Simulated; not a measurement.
# PrPd3: unfolded bands, part 2 of 2

Aim: the bands of PrPd3 unfolded onto the small cell's zone, to see what the superstructure does to them. Spin–orbit coupling is left out of the bands unless a step names it.

DFT, LDA+U, plane-wave PAW, default files, scalar-relativistic (the session's first sound run).

So far. Step 2 (Effective bands): At this lattice the functional leaves a pressure of -4.8 GPa, which narrows the bands against the functional's own equilibrium. At the Fermi level the DOS is 1.13 states/eV a cell, and on the broadened curves Pr 5d holds 41 % of the total there.

In doubt: a part-filled 4f shell, where there is one, can sit in one of many states, so energies may not be the lowest and differences between runs may mislead.

## (3) With r²SCAN

This step: DFT, r2SCAN+U, plane-wave PAW, default files, scalar-relativistic.

The run is repeated with r²SCAN on the same cell, to see how much the levels hang on the functional.

input.yaml

```yaml
crystal:
  lattice:
    - [4.146, 0.0, 0.0]
    - [0.0, 4.146, 0.0]
    - [0.0, 0.0, 4.146]
  atoms:
    - { symbol: Pr, position: [0.0, 0.0, 0.0], spin: 2.0 }
    - { symbol: Pd, position: [0.5, 0.5, 0.0] }
    - { symbol: Pd, position: [0.5, 0.0, 0.5] }
    - { symbol: Pd, position: [0.0, 0.5, 0.5] }
magnetization:
  spin_polarized: true
kpoints:
  mp_grid: { grid: [8, 8, 8] }
scf:
  occupations: { method: fermi_dirac, width: 0.05 }
  n_extra_bands: 10
hamiltonian:
  xc: r2scan
  pseudopotentials: { kind: paw }
  hubbard: [{ species: Pr, l: f, u_eff: 6 }]
output:
  forces: true
  stress: true
  eigenstates:
    kpoints:
      - [0.0, 0.0, 0.0]
      - [0.0, 0.08333333, 0.0]
      - [0.0, 0.16666667, 0.0]
      - [0.0, 0.25, 0.0]
      - [0.0, 0.33333333, 0.0]
      - [0.0, 0.41666667, 0.0]
      # [... 44 more points ...]
      - [0.16666667, 0.0, 0.0]
      - [0.08333333, 0.0, 0.0]
    e_range: [-9.0, 4.0]
    unfold: { supercell_matrix: [[-1, 1, 1], [1, -1, 1], [1, 1, -1]] }
```

Command:

```sh
dft run input.yaml --threads 4 --pin off --max-ram 10240MiB --backend cpu --events-out ev --progress --plain --runs-dir out
```

Elapsed: 8.3 min, on 4 threads of Intel Xeon Platinum 8375C at 2.90GHz (Ice Lake), shared host; peak memory 3.6 GiB.

This step gave:

```
free energy             : -27908.4211 eV
energy at zero smearing : -27908.4170 eV
smearing term TS        : 0.008164 eV
Fermi energy            : 18.04 eV
magnetization           : 2.056 μB
absolute magnetization  : 2.159 μB
site moments            : 1.989, -0.01030, -0.008718, -0.01030 μB
symmetry operations     : 8
pressure                : 3.732 GPa
```

A(k,E), total, spin up over k along the path and E. Zero: Fermi level.

Ten even steps from '_' (0.01 eV⁻¹) to '@' (2.80 eV⁻¹), each cell a mean:
```
..::::..::--------::--::::::::........::..----::::....::==--
::::::::------::------==--::::::::::::::==++**==--::::--::::
____..::....____......::::..__________....::::::::::::..____
____________________________________________________________
__________..________________________________________________
__________________________________________..________________
________::__--::____________________________________..::::--
______....----==::..__....________________::--::::::....----
**++--======..::==--::......--******++----..__::......::--..
..--##**==______::++++==**%%++::....::++++..__..==------____
@@%%--......____....++**====**@@@@@@@@@@##****++++--..::____
====--..__________::++**##====--==--::....--====::****..____
____--==..______::==--==++==..________........::##++====____
::::==##%%==--++++==--....----::::::::--::--====::::--++**--
....==::==##**++==--::::::::==......::++++==----::::::--==**
__::..____..--::____________..::__..::____....__________::--
==::__________________________::==--..______________________
..__________________________________________________________
____________________________________________________________
____________________________________________________________
____________________________________________________________
____________________________________________________________
```
Columns: k along the path (Å⁻¹) from 0 to 6.80 (not evenly spaced); rows upwards: E (eV) from -8.7 to 3.59.

Peaks of A(k,E) at the labelled points: for each region the eleven nearest the zero at most, each over 6 % of that point's highest, and the highest may be left out; weight and spread sum the levels within three half widths or 0.3 eV, so near peaks share levels. Peaks of the spectral function, the first 40 of 53 rows:

```tsv
point	weight on	E (eV)	A (1/eV)	weight near the peak	rms spread of levels (eV)
Γ	total	-5.8	4.226	1.732	0.056
Γ	total	-4.12	1.652	0.508	0.044
Γ	total	-2.48	15.1	4.76	0.009
Γ	total	-1.2	8.865	2.757	0.003
Γ	total	2.96	1.467	0.471	0.026
X	total	-5.04	3.773	1.272	0.039
X	total	-4.46	6.576	2.572	0.088
X	total	-2.48	1.381	0.416	0.006
X	total	-1.2	1.498	0.414	0.004
X	total	-0.72	2.403	0.666	0.01
X	total	-0.22	6.366	1.998	0.009
X	total	2.96	1.518	0.471	0.026
U	total	-2.76	0.995	0.227	0.007
U	total	-2.2	1.194	0.355	0.074
U	total	-1.52	6.133	2.282	0.105
U	total	-1.24	2.71	2.26	0.133
U	total	-0.68	2.863	0.848	0.008
U	total	0.54	0.546	0.246	0.085
U	total	0.68	0.56	0.246	0.085
U	total	2.18	0.89	0.282	0.037
U	total	2.68	1.158	0.523	0.14
U	total	3.02	2.255	0.806	0.059
U	total	3.34	1.841	0.994	0.145
K	total	-2.76	0.995	0.227	0.007
K	total	-2.2	1.194	0.355	0.074
K	total	-1.52	6.133	2.282	0.105
K	total	-1.24	2.71	2.26	0.133
K	total	-0.68	2.863	0.848	0.008
K	total	0.54	0.546	0.246	0.085
K	total	0.68	0.56	0.246	0.085
K	total	2.18	0.89	0.282	0.037
K	total	2.68	1.158	0.523	0.14
K	total	3.02	2.255	0.806	0.059
K	total	3.34	1.841	0.994	0.145
L	total	-4.76	4.646	1.496	0.022
L	total	-4.04	3.04	1.011	0.037
L	total	-2.96	4.98	1.501	0.007
L	total	-2.3	6.779	2.499	0.047
L	total	-0.56	4.786	1.499	0.009
L	total	1.12	1.653	0.498	0.002
```

Levels are drawn here with a half width of 0.1 eV, so heights of A(k,E) don't compare between steps with other widths.

## (4) Another try

In this try the input is made faulty on purpose, to show what that does.

This step: DFT, LDA+U, plane-wave PAW, default files, scalar-relativistic; changed: crystal.lattice = [[2.9022, 0.0, 0.0], [0.0, 2.9022, 0.0], [0.0, 0.0, 2.9022]], scf.max_iter = 80.

The cell differs from the one that the last finished run ended in (a 4.146 → 2.902 Å, b 4.146 → 2.902 Å, c 4.146 → 2.902 Å).

input.yaml

```yaml
crystal:
  lattice:
    - [2.9022, 0.0, 0.0]
    - [0.0, 2.9022, 0.0]
    - [0.0, 0.0, 2.9022]
  atoms:
    - { symbol: Pr, position: [0.0, 0.0, 0.0], spin: 2.0 }
    - { symbol: Pd, position: [0.5, 0.5, 0.0] }
    - { symbol: Pd, position: [0.5, 0.0, 0.5] }
    - { symbol: Pd, position: [0.0, 0.5, 0.5] }
magnetization:
  spin_polarized: true
kpoints:
  mp_grid: { grid: [8, 8, 8] }
scf:
  occupations: { method: fermi_dirac, width: 0.05 }
  n_extra_bands: 10
  max_iter: 80
hamiltonian:
  xc: lda
  pseudopotentials: { kind: paw }
  hubbard: [{ species: Pr, l: f, u_eff: 6 }]
output:
  forces: true
  stress: true
  eigenstates:
    kpoints:
      - [0.0, 0.0, 0.0]
      - [0.0, 0.25, 0.0]
      - [0.0, 0.5, 0.0]
      - [0.0, -0.25, 0.0]
      - [0.125, 0.0, 0.125]
      - [0.25, 0.0, 0.25]
      # [... 10 more points ...]
      - [0.5, 0.0, 0.0]
      - [0.25, 0.0, 0.0]
    e_range: [-9.0, 4.0]
    unfold: { supercell_matrix: [[-1, 1, 1], [1, -1, 1], [1, 1, -1]] }
```

It took 0.77 s on 4 threads; peak memory 0.31 GiB.

The run ended with an error.

The program's message: “Error: the overlap matrix of the Hubbard term's all-electron orbitals has the eigenvalue -4.0e-6, so they cannot be made orthonormal, and this SCF or pass stopped before solving anything. Leave out th …”

The change that led to it: crystal.lattice.

## (5) Summary of results

```yaml
least_gap_of_the_main_run_on_its_meshes_and_path: under 0.05 eV or none
weight_of_the_stored_levels_near_the_edges_6_ev_each_way_at_most_held_by_levels_of_under_half_a_state: 55 %, in 25.7 levels a point
strongest_listed_peak_within_13_ev_of_the_zero_at_1486p7_ev: 1.9 eV binding, mostly Pd 4d
strongest_listed_peak_within_13_ev_of_the_zero_at_21p2_ev: 1.9 eV binding, mostly Pd 4d
pr_4f_centre_of_the_filled_part: -3.12 eV (2.2 states an atom)
```

In PrPd3, 10 % of the unfolded weight of the stored levels near the edges (6 eV each way at most) lies in levels of weight 0.8 or more, which follow one band of the small cell, and 55 % in levels under 0.5 (counting the strongest levels, 40 or so a point); close or degenerate levels can share a band's weight without a visible splitting, and the cell has no clear gap on its mesh. At 21.2 eV the valence spectrum has its highest listed peaks within 10.8 eV at 1.9 eV (Pd 4d) and 3.3 eV (Pd 4d). At 1486.7 eV the valence spectrum has its highest listed peaks within 13 eV at 1.9 eV (Pd 4d) and 3.2 eV (Pd 4d). The shell named is the one with most of the intensity, cross sections included, not always the one with most states there. The Pd 4d share drops to 32 % at 150 eV: its radial node makes the dipole matrix element pass through a Cooper minimum near there. The state is magnetic, reached from one typed start; no other magnetic start was tried. Band theory can't give the multiplets or the screened and unscreened peaks that open f shells show in photoemission, so the f part is a rough guide. Spin–orbit coupling is left out, which matters for the heavy atoms here. The small cell is a construct: the lattice that results if the sites told apart by the superstructure are taken as alike. No such crystal need exist. Point labels of the unfolded spectra are those of the small cell's ideal zone; band tables of other cells use their own zones, and a strained cell shifts the points a little. In an ordered cell, fractional weights come from the new period, which folds the small cell's bands onto each other and mixes them.

[Logs are printed without paths, hosts, clocks, repeated set-up lines and the standing remarks that a program may print on its own settings, such as how far it seeks lower states.]

[Hosts, paths, dates, database ids (printed as entryN), source tags and the programs' standing remarks are cut or masked in the printed files.]

[Maps of the electrostatic potential energy from the program leave out the sawtooth potential of an applied field or a dipole correction, so their vacuum need not be flat; work functions include it.]
